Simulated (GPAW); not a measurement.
## CaS (Oldhamite): G0W0 with GPAW, start to end

Aim: the G0W0 gap of CaS (Oldhamite) on LDA, step by step.

Main program and level: GPAW 26.7.0; LDA and many-body steps on it, plane waves.

The database entry behind the starting cell differs from later determinations by our own check (0.1 to 0.3 % short, probably kX units), so it need not match the best structure at ambient conditions.

## (1) Set-up

Symmetry: Fm-3m, No. 225, cubic system. The conventional cell has a = 5.686 Å, b = 5.686 Å, c = 5.686 Å, α = 90.00°, β = 90.00°, γ = 90.00°. Nearest to Ca lie 6 S at 2.84 Å. S has 6 Ca at 2.84 Å nearest. Farther neighbours and most contacts between anions are not listed.

Coordinates:

```cif
data_structure
_symmetry_space_group_name_H-M 'Fm-3m'
_symmetry_Int_Tables_number 225
_cell_length_a 5.6860
_cell_length_b 5.6860
_cell_length_c 5.6860
_cell_angle_alpha 90.000
_cell_angle_beta 90.000
_cell_angle_gamma 90.000
_cell_volume 183.83
loop_
_atom_site_label
_atom_site_type_symbol
_atom_site_symmetry_multiplicity
_atom_site_Wyckoff_symbol
_atom_site_fract_x
_atom_site_fract_y
_atom_site_fract_z
_atom_site_occupancy
Ca1 Ca 4 a 0.00000 0.00000 0.00000 1
S1 S 4 b 0.50000 0.00000 0.00000 1
```

The cell and positions come from the Crystallography Open Database and are kept as given unless a step says otherwise.

## (2) Ground state

This step: GPAW 26.7.0; DFT, LDA, plane waves, PAW.

The ground-state density comes first.

File run.py:

```python
import json
import numpy as np
from gpaw.mpi import world
from ase import Atoms
from gpaw import GPAW, PW, FermiDirac

atoms = Atoms(['Ca', 'S'],
    cell=[[0.0000000000, 2.8430000000, 2.8430000000],
      [2.8430000000, 0.0000000000, 2.8430000000],
      [2.8430000000, 2.8430000000, 0.0000000000]],
    scaled_positions=[[0.0000000000, 0.0000000000, 0.0000000000],
      [0.5000000000, 0.5000000000, 0.5000000000]],
    pbc=(True, True, True))
calc = GPAW(mode=PW(450),
    xc='LDA',
    kpts={'size': (8, 8, 8), 'gamma': True},
    occupations=FermiDirac(0.001),
    nbands=-7,
    convergence={'density': 1e-6, 'bands': -3},
    maxiter=100,
    txt='gs.txt')
atoms.calc = calc
res = {'energy': atoms.get_potential_energy()}
kpts = calc.get_ibz_k_points()
res['kpts'] = kpts
res['eigenvalues'] = [calc.get_eigenvalues(kpt=k) for k in range(len(kpts))]
res['n_electrons'] = calc.get_number_of_electrons()
calc.write('gs.gpw')

if world.rank == 0:
    with open('result.json', 'w') as f:
        json.dump(res, f, default=lambda x: x.tolist())
```

On the command line:

```sh
$ mpirun -n 4 gpaw python run.py
```

Numbers of over 12 decimals in the logs are rounded to 6 here.

The program printed:

```text
__  _  _
 | _ |_)|_||  |
 |__||  | ||/\| - 26.7.0

Input parameters:
  mode=PW(ecut=450.000000),
  convergence={'density': 1e-06, 'bands': -3},
  kpts=MonkhorstPack(size=(8, 8, 8), gamma=True),
  maxiter=100,
  nbands=-7,
  occupations=Occupations(name='fermi-dirac', width=0.001, fixmagmom=False),
  xc=XC(name='LDA')
  [... matrices ...]
Diagonalizing LCAO Hamiltonian
Converting LCAO to pw mode

                S

       Ca

Atoms  # Å, Bohr magnetons
|   | symbol |        x |        y |        z |    initial magnetic moments |
| 0 |     Ca | 0.000000 | 0.000000 | 0.000000 | ( 0.0000,  0.0000,  0.0000) |
| 1 |      S | 2.843000 | 2.843000 | 2.843000 | ( 0.0000,  0.0000,  0.0000) |

Unit cell  # Å
| periodic |        x |        y |        z |  lengths |    angles |
|      yes | 0.000000 | 2.843000 | 2.843000 | 4.020609 | 60.000000 |
|      yes | 2.843000 | 0.000000 | 2.843000 | 4.020609 | 60.000000 |
|      yes | 2.843000 | 2.843000 | 0.000000 | 4.020609 | 60.000000 |

Number of symmetries: 48
Symmetry operations  # r_c * U_cc + t_c -> r_c
|    | kind |            matrix            |
|  0 |  σ   |  1, 0, 0,  1, 0,-1,  1,-1, 0 |
|  1 |  C2  |  1, 0, 0,  1,-1, 0,  1, 0,-1 |
|  2 |  E   |  1, 0, 0,  0, 1, 0,  0, 0, 1 |
|  3 |  σ   |  1, 0, 0,  0, 0, 1,  0, 1, 0 |
|  4 |  C4  |  1, 0,-1,  1, 0, 0,  1,-1, 0 |
|  5 |  S6  |  1, 0,-1,  1,-1, 0,  1, 0, 0 |
|  6 |  σ   |  1, 0,-1,  0, 1,-1,  0, 0,-1 |
|  7 |  C3  |  1, 0,-1,  0, 0,-1,  0, 1,-1 |
|  8 |  S6  |  1,-1, 0,  1, 0, 0,  1, 0,-1 |
|  9 |  C4  |  1,-1, 0,  1, 0,-1,  1, 0, 0 |
| 10 |  C3  |  1,-1, 0,  0,-1, 1,  0,-1, 0 |
| 11 |  σ   |  1,-1, 0,  0,-1, 0,  0,-1, 1 |
| 12 |  σ   |  0, 1, 0,  1, 0, 0,  0, 0, 1 |
| 13 |  C4  |  0, 1, 0,  0, 1,-1, -1, 1, 0 |
| 14 |  C3  |  0, 1, 0,  0, 0, 1,  1, 0, 0 |
| 15 |  S6  |  0, 1, 0, -1, 1, 0,  0, 1,-1 |
| 16 |  C2  |  0, 1,-1,  1, 0,-1,  0, 0,-1 |
| 17 |  σ   |  0, 1,-1,  0, 1, 0, -1, 1, 0 |
| 18 |  S4  |  0, 1,-1,  0, 0,-1,  1, 0,-1 |
| 19 |  C4  |  0, 1,-1, -1, 1, 0,  0, 1, 0 |
| 20 |  C3  |  0, 0, 1,  1, 0, 0,  0, 1, 0 |
| 21 |  σ   |  0, 0, 1,  0, 1, 0,  1, 0, 0 |
| 22 |  S6  |  0, 0, 1,  0,-1, 1, -1, 0, 1 |
| 23 |  C4  |  0, 0, 1, -1, 0, 1,  0,-1, 1 |
| 24 |  S4  |  0, 0,-1,  1, 0,-1,  0, 1,-1 |
| 25 |  C3  |  0, 0,-1,  0, 1,-1,  1, 0,-1 |
| 26 |  C2  |  0, 0,-1,  0,-1, 0, -1, 0, 0 |
| 27 |  S6  |  0, 0,-1, -1, 0, 0,  0,-1, 0 |
| 28 |  S4  |  0,-1, 1,  1,-1, 0,  0,-1, 0 |
| 29 |  C4  |  0,-1, 1,  0, 0, 1, -1, 0, 1 |
| 30 |  C2  |  0,-1, 1,  0,-1, 0,  1,-1, 0 |
| 31 |  σ   |  0,-1, 1, -1, 0, 1,  0, 0, 1 |
| 32 |  C3  |  0,-1, 0,  1,-1, 0,  0,-1, 1 |
| 33 |  S6  |  0,-1, 0,  0, 0,-1, -1, 0, 0 |
| 34 |  S4  |  0,-1, 0,  0,-1, 1,  1,-1, 0 |
| 35 |  C2  |  0,-1, 0, -1, 0, 0,  0, 0,-1 |
| 36 |  C2  | -1, 1, 0,  0, 1, 0,  0, 1,-1 |
| 37 |  S6  | -1, 1, 0,  0, 1,-1,  0, 1, 0 |
| 38 |  S4  | -1, 1, 0, -1, 0, 1, -1, 0, 0 |
| 39 |  C3  | -1, 1, 0, -1, 0, 0, -1, 0, 1 |
| 40 |  S6  | -1, 0, 1,  0, 0, 1,  0,-1, 1 |
| 41 |  C2  | -1, 0, 1,  0,-1, 1,  0, 0, 1 |
| 42 |  C3  | -1, 0, 1, -1, 1, 0, -1, 0, 0 |
| 43 |  S4  | -1, 0, 1, -1, 0, 0, -1, 1, 0 |
| 44 |  C2  | -1, 0, 0,  0, 0,-1,  0,-1, 0 |
| 45 |  i   | -1, 0, 0,  0,-1, 0,  0, 0,-1 |
| 46 |  σ   | -1, 0, 0, -1, 1, 0, -1, 0, 1 |
| 47 |  C2  | -1, 0, 0, -1, 0, 1, -1, 1, 0 |

BZ-sampling:
  Number of BZ points: 512
  Number of IBZ points: 29

  Monkhorst-Pack size: [8, 8, 8]
  Monkhorst-Pack shift: [0.0625, 0.0625, 0.0625]

K-points  # in reciprocal-cell coordinates
|     |                                coordinates |     weight |
|   0 | (  0.00000000,   0.00000000,   0.00000000) | 0.00195312 |
|   1 | (  0.12500000,   0.12500000,   0.00000000) | 0.01171875 |
|   2 | (  0.12500000,   0.12500000,   0.12500000) | 0.01562500 |
|   3 | (  0.25000000,   0.12500000,   0.12500000) | 0.02343750 |
|   4 | (  0.25000000,   0.25000000,   0.00000000) | 0.01171875 |
|   5 | (  0.25000000,   0.25000000,   0.12500000) | 0.04687500 |
|   6 | (  0.25000000,   0.25000000,   0.25000000) | 0.01562500 |
|   7 | (  0.37500000,   0.25000000,  -0.37500000) | 0.04687500 |
|   8 | (  0.37500000,   0.25000000,   0.12500000) | 0.04687500 |
|   9 | (  0.37500000,   0.25000000,   0.25000000) | 0.04687500 |
| ... |                                            |            |
|  28 | (  0.50000000,   0.50000000,   0.50000000) | 0.00781250 |

Plane wave coefficients: 1012
Cutoff: 450.000000 eV

Spin-components: 1 (collinear spins)
Bands:           15
Projectors:      10
Spin-degeneracy: 2
Datatype:        complex128

  Storage: CPU
  Wave functions: 6_716_400 bytes (1_679_100 per core)
  Projectors: 9_402_960 bytes (2_350_740 per core)
  [... matrices ...]
Parallelization:
  kpt:    4
  domain: 1
  band:   1

Density:
  Valence electrons: 16.0
  Components: 1
  Grid points: [20 20 20]
  Charge: 0.0  # |e|

Potential:
  Grid points: [20 20 20]

species:
  Ca:
    name:    Calcium
    Z:       20.0
    valence: 10
    core:    10
    charge:  0.0  # [|e|]
    compensation charges:
      type: gauss
      rc: 0.37  # [Å]
      lmax: 2
    cutoffs:
      filter: 2.10  # [Å]
      core: 1.17  # [Å]
    projectors
    | kind |    occ | energy [eV] | rcut [Å] |
    |   3s |  2.000 |     -46.826 |    1.175 |
    |   4s |  2.000 |      -3.864 |    1.175 |
    |   3p |  6.000 |     -27.986 |    1.154 |
    |    p |        |      -0.774 |    1.154 |
    |    d |        |       0.000 |    0.937 |

    Using partial waves for Ca as LCAO basis

  S:
    name:    Sulfur
    Z:       16.0
    valence: 6
    core:    10
    charge:  0.0  # [|e|]
    compensation charges:
      type: gauss
      rc: 0.24  # [Å]
      lmax: 2
    cutoffs:
      filter: 1.77  # [Å]
      core: 1.66  # [Å]
    projectors
    | kind |    occ | energy [eV] | rcut [Å] |
    |   3s |  2.000 |     -17.278 |    0.974 |
    |   3p |  4.000 |      -7.106 |    0.979 |
    |    s |        |       9.933 |    0.974 |
    |    p |        |      20.105 |    0.979 |
    |    d |        |       0.000 |    0.900 |

    Using partial waves for S as LCAO basis

Reference energy: -29290.996798  # eV

eigensolver:
  PPCG
  Converge bands: -3
  niter=2

density mixing:
  MSR1-Mixer
  Pratt-step length: 0.05
  Maximum mixing coefficient: 0.75
  Old densities: 10
  SVD Regularization: 0.005
  Good broyden scale: 1.0
  Trust region scale: 1.0
  Backstep threshold: 4.0
  History deletion threshold: 6.0
  Fourier metric: weight=20.0, sigma=0.015

occupation numbers:
  Fermi-Dirac:
    width: 0.0010  # eV

poisson solver:
  ecut: 3600.000000  # eV

xc functional:
  name: None

Initialization done in: 0.811 s

convergence criteria:
- Maximum integral of absolute [dens]ity change: 1e-06 electrons / valence electron
- Maximum [total energy] change in last 3 cyles: 0.0005 eV / valence electron
- Maximum integral of absolute [eigenst]ate change: 4e-08 eV^2 / valence electron
maximum number of iterations: 100

SCF iterations
|iter     |     time |      energy | eigst |  dens |
|iter:   1|  |  -11.620491 | +2.10 |       |
|iter:   2|  |  -11.628190 | +0.65 | -1.17 |
|iter:   3|  |  -11.506522 | -0.01 | -1.21 |
|iter:   4|  |  -11.496911 | -0.47 | -1.59 |
|iter:   5|  |  -11.494674 | -1.45 | -1.89 |
|iter:   6|  |  -11.494639c| -2.87 | -2.83 |
|iter:   7|  |  -11.494637c| -3.94 | -3.43 |
|iter:   8|  |  -11.494637c| -5.00 | -4.16 |
|iter:   9|  |  -11.494637c| -6.07 | -4.79 |
|iter:  10|  |  -11.494637c| -6.89 | -5.59 |
|iter:  11|  |  -11.494637c| -7.73c| -6.97c|

Converged in 11 steps
SCF loop duration: 1.479 s (0.134 s/step)
Energy contributions relative to reference atoms: (reference = -29290.996798)
  [... matrices ...]
Energy contributions:
  Kinetic:           8.326839
  Coulomb:          -6.588256
  Zero:             -0.588750
  External:          0.000000
  Xc:              -12.644470
  Entropy:          -0.000000
  Spinorbit:         0.000000
  ----------------------------
  Free energy:     -11.494637
  Extrapolated:    -11.494637

dipole moment: (-18.824189, -18.824189, -18.824189)  # |e|*Ang

Fermi level: 5.547
Eigenvalues  # (at kpt = [0.000, 0.000, 0.000])
| band index |      eig [eV] | occ [0-2] |
|          0 |       -34.793 |     2.000 |
|          1 |       -16.050 |     2.000 |
|          2 |       -16.050 |     2.000 |
|          3 |       -16.050 |     2.000 |
|          4 |        -7.311 |     2.000 |
|          5 |         4.006 |     2.000 |
|          6 |         4.006 |     2.000 |
|          7 |         4.006 |     2.000 |
|          8 |         7.909 |     0.000 |
|          9 |         7.982 |     0.000 |
|         10 |         7.982 |     0.000 |
|         11 |         7.982 |     0.000 |
|         12 |         8.612 |     0.000 |
|         13 |         8.612 |     0.000 |
|         14 |        14.638 |     0.000 |

Gap: 2.164 eV
Transition (v -> c):
  (s=0, k=0, n=7, [0.00, 0.00, 0.00]) -> (s=0, k=24, n=8, [0.50, 0.50, 0.00])
Direct/indirect transitions are different
Direct gap: 2.991 eV
Transition at: (s=0, k=24, n=7, [0.50, 0.50, 0.00])
# Writing to gs.gpw (mode='')
  [... matrices ...]
```

Wall time 3.8 s (4 MPI ranks of Arm Neoverse V2, shared host); peak memory 0.57 GiB; 15 s of CPU time.

Numbers from this step:

| Item | Value |
| --- | --- |
| total energy | -11.49 eV |
| gap | 2.164 eV |
| k of the valence top | 0, 0, 0 |
| k of the conduction bottom | 0.5, 0.5, 0 |
| least direct gap | 2.991 eV |

The gap is indirect, with the least direct gap 0.83 eV higher.

## (3) Bands along the symmetry lines

The cheap functional maps the bands first; the places of the edges decide which points the dearer methods must see.

File run.py:

```python
import json
import numpy as np
from gpaw.mpi import world
from gpaw import GPAW

path = [[0.000000, 0.000000, 0.000000],
    [0.062500, 0.000000, 0.062500],
    [0.125000, 0.000000, 0.125000],
    [0.187500, 0.000000, 0.187500],
    [0.250000, 0.000000, 0.250000],
    [0.312500, 0.000000, 0.312500],
    [0.375000, 0.000000, 0.375000],
    [0.437500, 0.000000, 0.437500],
    [0.500000, 0.000000, 0.500000],
    [0.515625, 0.031250, 0.515625],
    [0.531250, 0.062500, 0.531250],
    [0.546875, 0.093750, 0.546875],
    [0.562500, 0.125000, 0.562500],
    [0.578125, 0.156250, 0.578125],
    [0.593750, 0.187500, 0.593750],
    [0.609375, 0.218750, 0.609375],
    [0.625000, 0.250000, 0.625000],
    [0.375000, 0.375000, 0.750000],
    [0.328125, 0.328125, 0.656250],
    [0.281250, 0.281250, 0.562500],
    [0.234375, 0.234375, 0.468750],
    [0.187500, 0.187500, 0.375000],
    [0.140625, 0.140625, 0.281250],
    [0.093750, 0.093750, 0.187500],
    [0.046875, 0.046875, 0.093750],
    [0.000000, 0.000000, 0.000000],
    [0.062500, 0.062500, 0.062500],
    [0.125000, 0.125000, 0.125000],
    [0.187500, 0.187500, 0.187500],
    [0.250000, 0.250000, 0.250000],
    [0.312500, 0.312500, 0.312500],
    [0.375000, 0.375000, 0.375000],
    [0.437500, 0.437500, 0.437500],
    [0.500000, 0.500000, 0.500000],
    [0.500000, 0.468750, 0.531250],
    [0.500000, 0.437500, 0.562500],
    [0.500000, 0.406250, 0.593750],
    [0.500000, 0.375000, 0.625000],
    [0.500000, 0.343750, 0.656250],
    [0.500000, 0.312500, 0.687500],
    [0.500000, 0.281250, 0.718750],
    [0.500000, 0.250000, 0.750000],
    [0.500000, 0.218750, 0.718750],
    [0.500000, 0.187500, 0.687500],
    [0.500000, 0.156250, 0.656250],
    [0.500000, 0.125000, 0.625000],
    [0.500000, 0.093750, 0.593750],
    [0.500000, 0.062500, 0.562500],
    [0.500000, 0.031250, 0.531250],
    [0.500000, 0.000000, 0.500000]]
calc = GPAW('gs.gpw').fixed_density(kpts=path,
    symmetry='off',
    nbands=18,
    convergence={'bands': 14},
    txt='bands.txt')
res = {}
kpts = calc.get_ibz_k_points()
res['kpts'] = kpts
res['eigenvalues'] = [calc.get_eigenvalues(kpt=k) for k in range(len(kpts))]
res['n_electrons'] = calc.get_number_of_electrons()

if world.rank == 0:
    with open('result.json', 'w') as f:
        json.dump(res, f, default=lambda x: x.tolist())
```

On the command line:

```sh
$ mpirun -n 4 gpaw python run.py
```

The program printed:

```text
Diagonalizing LCAO Hamiltonian
Converting LCAO to pw mode
convergence criteria:
- Maximum integral of absolute [eigenst]ate change: 4e-08 eV^2 / valence electron
maximum number of iterations: 100

SCF iterations
|iter     |     time |      energy | eigst |  dens |
|iter:   1|  |             | +2.43 |       |
|iter:   2|  |             | +1.24 |       |
|iter:   3|  |             | +0.03 |       |
[...]
|iter:   7|  |             | -6.01 |       |
|iter:   8|  |             | -7.35 |       |
|iter:   9|  |             | -8.04c|       |
SCF steps: 9
  __  _  _
 | _ |_)|_||  |
 |__||  | ||/\| - 26.7.0

Input parameters:
  mode=PW(ecut=450.000000),
  convergence={'bands': 14},
  gpts=array([20, 20, 20]),
  kpts=KPoints(kpts=array([[0.      , 0.      , 0.      ],
         [0.0625  , 0.      , 0.0625  ],
         [0.125   , 0.      , 0.125   ],
         [0.1875  , 0.      , 0.1875  ],
[...]
[0.515625, 0.03125 , 0.515625],
[...]
[0.546875, 0.09375 , 0.546875],
[...]
[0.578125, 0.15625 , 0.578125],
[...]
[0.609375, 0.21875 , 0.609375],
[...]
[0.328125, 0.328125, 0.65625 ],
[...]
[0.234375, 0.234375, 0.46875 ],
[...]
[0.140625, 0.140625, 0.28125 ],
[...]
[0.046875, 0.046875, 0.09375 ],
[...]
[0.5     , 0.0625  , 0.5625  ],
         [0.5     , 0.03125 , 0.53125 ],
         [0.5     , 0.      , 0.5     ]])),
  maxiter=100,
  nbands=18,
  occupations=Occupations(name='fermi-dirac', width=0.001, fixmagmom=False),
  parallel={},
  symmetry=Symmetry(point_group=False, time_reversal=False),
  xc=XC(name='LDA')
  [... matrices ...]
timing:  # [seconds]
  Total: 0.023  # ━━━━━━━━━━━━━━━━━━━━━━━━━━━━━━━━━━━━━━━━━━━━━━━━━━━━━━━━━━━
```

Elapsed: 4.2 s, on 4 MPI ranks; peak memory 0.62 GiB.

This step gave:

| Property | Result |
| --- | --- |
| gap | 2.164 eV |
| k of the valence top | 0, 0, 0 |
| k of the conduction bottom | 0.5, 0, 0.5 |
| least direct gap | 2.991 eV |

The gap is 2.164 eV, as in the run before at this level.

Electronic bands along the path, in eV, zero at the top of the highest filled band; v1 is the highest filled band, c1 the lowest empty one:

```
    point      v4     v3     v2     v1    c1    c2    c3    c4
        Γ  -11.32   0.00   0.00   0.00  3.90  3.98  3.98  3.98
  halfway  -10.89  -2.02  -0.55  -0.55  2.92  4.98  5.00  5.71
        X  -10.67  -2.33  -0.83  -0.83  2.16  5.45  5.78  6.60
  halfway  -10.63  -2.27  -1.22  -0.90  2.58  5.72  6.15  6.48
        U  -10.56  -2.09  -1.93  -1.04  3.50  6.12  6.24  6.24
jump to K  -10.56  -2.09  -1.93  -1.04  3.50  6.12  6.24  6.24
  halfway  -10.80  -2.17  -0.92  -0.91  4.46  4.76  5.06  5.64
        Γ  -11.32   0.00   0.00   0.00  3.90  3.98  3.98  3.98
  halfway  -10.92  -1.89  -0.69  -0.69  4.08  4.78  4.78  6.03
        L  -10.47  -3.19  -1.18  -1.18  5.01  5.88  6.00  6.00
  halfway  -10.51  -2.71  -1.54  -1.19  4.80  5.12  6.25  6.58
        W  -10.55  -1.83  -1.83  -1.59  4.65  4.65  5.81  6.27
  halfway  -10.61  -2.21  -1.24  -1.24  2.98  5.65  6.13  6.41
        X  -10.67  -2.33  -0.83  -0.83  2.16  5.45  5.78  6.60
```

The electronic bands as a text plot (rows in eV, shown from -8.0 to 4.6 only):

```
    4.3 |++++              +    ++++++++++++++++           +
    3.8 |++++                      +++++++++                +
    3.3 |    +           ++
    2.8 |     ++++     ++                                    ++
    2.2 |         +++++                                        ++
    1.7 |
    1.2 |
    0.7 |
    0.1 |**                          ****
   -0.4 | ******                 *****  ****
   -0.9 |  **   *********************    ** *****             ***
   -1.4 |    *         **   **** **        *     *************
   -2.0 |     **         ***    *           *           ******
   -2.5 |       *********  *****             **       ***     ***
   -3.0 |                                      *******
   -3.5 |
   -4.1 |
   -4.6 |
   -5.1 |
   -5.6 |
   -6.2 |
   -6.7 |
   -7.2 |
   -7.7 |
         Γ           X  U|K            Γ         L        W     X
```

## (4) Empty states on the mesh, 4×4×4 mesh, 422 bands

The sums over transitions need many empty states on a uniform mesh; this step solves for them.

File run.py:

```python
import json
import numpy as np
from gpaw.mpi import world
from gpaw import GPAW

calc = GPAW('gs.gpw').fixed_density(kpts={'size': (4, 4, 4), 'gamma': True},
    parallel={'domain': 1, 'band': 1},
    txt='nscf.txt')
calc.diagonalize_full_hamiltonian(nbands=422)
calc.write('full.gpw', mode='all')
res = {}
kpts = calc.get_ibz_k_points()
res['kpts'] = kpts
res['eigenvalues'] = [calc.get_eigenvalues(kpt=k) for k in range(len(kpts))]
res['n_electrons'] = calc.get_number_of_electrons()

if world.rank == 0:
    with open('result.json', 'w') as f:
        json.dump(res, f, default=lambda x: x.tolist())
```

On the command line:

```sh
$ mpirun -n 4 gpaw python run.py
```

The program printed:

```text
Diagonalizing LCAO Hamiltonian
Converting LCAO to pw mode
convergence criteria:
- Maximum integral of absolute [eigenst]ate change: 4e-08 eV^2 / valence electron
maximum number of iterations: 100

SCF iterations
|iter     |     time |      energy | eigst |  dens |
|iter:   1|  |             | +2.08 |       |
|iter:   2|  |             | +0.73 |       |
|iter:   3|  |             | +0.03 |       |
[...]
|iter:  10|  |             | -6.26 |       |
|iter:  11|  |             | -7.11 |       |
|iter:  12|  |             | -7.71c|       |
SCF steps: 12
  __  _  _
 | _ |_)|_||  |
 |__||  | ||/\| - 26.7.0

Input parameters:
  mode=PW(ecut=450.000000),
  convergence={'density': 1e-06, 'bands': -3},
  gpts=array([20, 20, 20]),
  kpts=MonkhorstPack(size=(4, 4, 4), gamma=True),
  maxiter=100,
  nbands=15,
  occupations=Occupations(name='fermi-dirac', width=0.001, fixmagmom=False),
  parallel={'domain': 1, 'band': 1},
  xc=XC(name='LDA')
Matrix size: 998x998
# Writing to full.gpw (mode='all')
  [... matrices ...]

timing:  # [seconds]
  Total: 2.358  # ━━━━━━━━━━━━━━━━━━━━━━━━━━━━━━━━━━━━━━━━━━━━━━━━━━━━━━━━━━━
```

It took 5.2 s on 4 MPI ranks; peak memory 0.94 GiB; 21 s of CPU time.

Numbers from this step:

- gap: 2.164 eV
- k of the valence top: 0, 0, 0
- k of the conduction bottom: 0.5, 0.5, 0
- least direct gap: 2.991 eV
- k points computed: 8
- lowest point of the top converged band, above the valence top: 239.9702 eV

On this mesh the gap is 2.164 eV.

[end of part 1 of 2]

[Paths, hosts, dates, memory and timing lines, banners, echoed tables and standing remarks are left out of the program output.]

[Logs are printed without paths, hosts, clocks, repeated set-up lines and the standing remarks that a program may print on its own settings, such as how far it seeks lower states.]

[Runs of the session that timed out or met a known fault of the program may be left out.]

[Hosts, paths, dates, database ids (printed as entryN), source tags and the programs' standing remarks are cut or masked in the printed files.]
